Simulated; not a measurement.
# Debugging a many-body input for KMgH3 (Pm-3m)

Aim: the G0W0 gap of KMgH3 (Pm-3m). The first input has a fault.

Program: an electronic-structure code. Level of theory: G0W0 on LDA, plane waves, PAW. Results are calculated unless marked as measured.

### 1. The structure

It takes space group Pm-3m (No. 221, cubic). Conventional cell: a = 4.025 Å, b = 4.025 Å, c = 4.025 Å, α = 90.00°, β = 90.00°, γ = 90.00°. Nearest to K lie 12 H at 2.85 Å. Nearest to Mg lie 6 H at 2.01 Å. Nearest to H lie 2 Mg at 2.01 Å and 8 H at 2.85 Å and 4 K at 2.85 Å. Farther neighbours are not listed.

The cell and positions come from the Crystallography Open Database and are kept as given unless a step says otherwise. The default PAW set here is soft_2. Its files were made with PBE.

### 2. First try

File input.yaml:

```yaml
crystal:
  lattice:
    - [4.025, 0.0, 0.0]
    - [0.0, 4.025, 0.0]
    - [0.0, 0.0, 4.025]
  atoms:
    - { symbol: K, position: [0.0, 0.0, 0.0] }
    - { symbol: Mg, position: [0.5, 0.5, 0.5] }
    - { symbol: H, position: [0.0, 0.5, 0.5] }
    - { symbol: H, position: [0.5, 0.0, 0.5] }
    - { symbol: H, position: [0.5, 0.5, 0.0] }
kpoints:
  mp_grid: { grid: [4, 4, 4] }
hamiltonian:
  xc: lda
scf:
  occupations: { method: fixed }
gw:
  n_empty_bands: 68
  ecut_chi: 60
  qp_bands: [v2, c2]
  qp_kpoints: [[0.137, 0.291, 0]]
  screening: { model: contour_deformation }
```

On the command line:

```sh
> dft run input.yaml --threads 3 --pin off --max-ram 92160MiB --backend cpu --events-out ev --progress --plain --runs-dir out
```

Numbers of over 12 decimals in the logs are rounded to 6 here.

The program printed:

```text
Error: invalid value for `gw.qp_kpoints`: the listed point [0.137, 0.291, 0.0] is no point of the k-mesh [4, 4, 4] (kpoints.mp_grid); the nearest is [0.25, 0.25, 0.0]
```

The job ended after 0.24 s (3 threads of AMD EPYC 7R13 (Zen 3), shared host; peak memory 0.1 GiB).

Q: What is the fault?

The input was rejected at the start.

The program's message: “Error: invalid value for `gw.qp_kpoints`: the listed point [0.137, 0.291, 0.0] is no point of the k-mesh [4, 4, 4] (kpoints.mp_grid); the nearest is [0.25, 0.25, 0.0]”

The fault: point off the mesh. Quasiparticle levels are computed on points of the mesh alone.

### 3. A better input

G0W0 replaces the xc potential by the self-energy, built once from these orbitals. Only a window of levels is corrected, while the sums run over the empty bands that the input names.

Edit input.yaml of step 2 so:

```diff
@@ -21,3 +21,3 @@
   qp_bands: [v2, c2]
-  qp_kpoints: [[0.137, 0.291, 0]]
+  qp_kpoints: band_edges
   screening: { model: contour_deformation }
```

On the command line:

```sh
> dft run input.yaml --threads 3 --pin off --max-ram 92160MiB --backend cuda --events-out ev --progress --plain --runs-dir out --devices 1 --max-vram 13GiB
```

The program printed:

```text
GPUs: using 1 of 1 available (devices: 1).
[...]
device memory: the entry about to start is reckoned to put 0.5 GiB on a device that reports 50.3 GiB free (of which the cap on the GPU budget leaves the run 13.0 GiB)
GPU FFT provider: cuFFT
GPU libraries: cuBLAS 13.8.2, cuFFT 12.4.0, cuSOLVER 12.3.4
Crystal: 5 atoms, lattice volume = 65.208 Å³
Basis set: ecut = 420 eV, 1309 PW (Γ)
Bands: 16, of which v1, the nominal top of the filled ones, is band 11 counted from 1 (10 counted from 0)
Symmetry: 48 space group operations
[...]
k-points: 10 of 64
[...]
GPU buffer pool allocated for 19683 grid points (all kernels)
GPU transforms: local potential and band sums: pruned to the plane-wave sphere, on 27×27×27
[...]
SCF iter   1: F=—  HF=-3446.312682 eV  |F-HF|=—  |Δ(HF+E_count)|=         —  Δρ=1.16e-2  dr2=6.48e-2  ethr=1.77e-3  ⟨swp⟩=4.5  Hψ=744  notcnv=0  defer=21
[...]
0    10      2.4810   -13.9904     2.2530   -10.6784  0.7682     1.4042     1.4221  root
     0    11      2.4810   -13.9904     2.2530   -10.6784  0.7682     1.4042     1.4221  root
     0    12      8.4659    -4.8888    -3.8966    -9.8045  0.7944     9.5018     9.4849  root
     0    13      8.4659    -4.8888    -3.8966    -9.8045  0.7944     9.5018     9.4849  root
     1    10      1.5448   -14.3132     2.4878   -10.7406  0.7584     0.4378     0.4600  root
     1    11      2.7071   -14.0955     2.2099   -10.8232  0.7700     1.6277     1.6449  root
     1    12      8.2559    -4.8110    -3.9394    -9.9117  0.7974     9.4386     9.4170  root
     1    13      8.2559    -4.8110    -3.9394    -9.9117  0.7974     9.4386     9.4170  root
[...]
9    10      0.8149   -14.5659     2.8107   -10.6111  0.7461    -0.3582    -0.3292  root
     9    11      0.8149   -14.5659     2.8107   -10.6111  0.7461    -0.3582    -0.3292  root
     9    12      5.0317    -5.8914    -3.3320   -10.2290  0.8076     6.0482     6.0372  root
     9    13      8.3310    -4.4530    -3.8592    -9.2929  0.8000     9.3277     9.3117  root
[key lines of the parts left out:]
SCF converged after 6 iterations
Free energy (F): -3446.284725 eV
Fermi energy:    2.974988 eV
```

Run time: 4.1 s. Hardware: 1 × NVIDIA H100 80GB HBM3 (shared by 6 runs) with 3 threads; peak memory 0.99 GiB; 5.6 s of CPU time.

Numbers from this step:

- bands summed: 79
- RPA ε∞ on this mesh (eigenvalues): 3.563, 3.563, 3.563
- plane waves in the screening matrix: 81
- q-points in the mesh: 64
- G0W0 gap on the mesh: 4.143 eV
- k of the valence top: 0, 0, -0.5
- k of the conduction bottom: -0.5, -0.5, -0.5
- starting gap on the mesh: 2.057 eV
- Z at the valence top: 0.7712
- Z at the conduction bottom: 0.8076
- least direct G0W0 gap on the computed points: 6.366 eV

The gap on the mesh goes from 2.06 eV to 4.14 eV, a correction of +2.09 eV. Between the two edge states, bare exchange in place of the xc potential would open the gap by 7.62 eV, and correlation takes back 5.54 eV.

### 4. Summary of results

| Property | Result |
| --- | --- |
| first try | refused after 0.24 s |
| better run | G0W0 gap on the mesh 4.14 eV (4×4×4 mesh, 68 empty bands, screening to 60 eV) |

The second run differs in: points asked. Bands and cutoff are finite, so the gap is not at the basis limit. The miss can reach some tenths of an eV and take either sign; the mesh is an error of its own. The 4×4×4 mesh is coarse for this cell (its supercell is 16 Å along the shortest edge). The RPA ε∞ on it, from the LDA start, is 3.56; such meshes misread the long-range screening, most where the gap is narrow. This is the ideal cubic cell; many perovskites, halides above all, are cubic only on average, and local tilts or off-centring can widen the gap.

[Paths, hosts, dates, memory and timing lines, banners, echoed tables and standing remarks are left out of the program output.]

[Logs are printed without paths, hosts, clocks, repeated set-up lines and the standing remarks that a program may print on its own settings, such as how far it seeks lower states.]

[Runs of the session that timed out or met a known fault of the program may be left out.]

[Cells called generated may have been cut or substituted from an entry of the Crystallography Open Database or the Materials Project.]

[Hosts, paths, dates, database ids (printed as entryN), source tags and the programs' standing remarks are cut or masked in the printed files.]
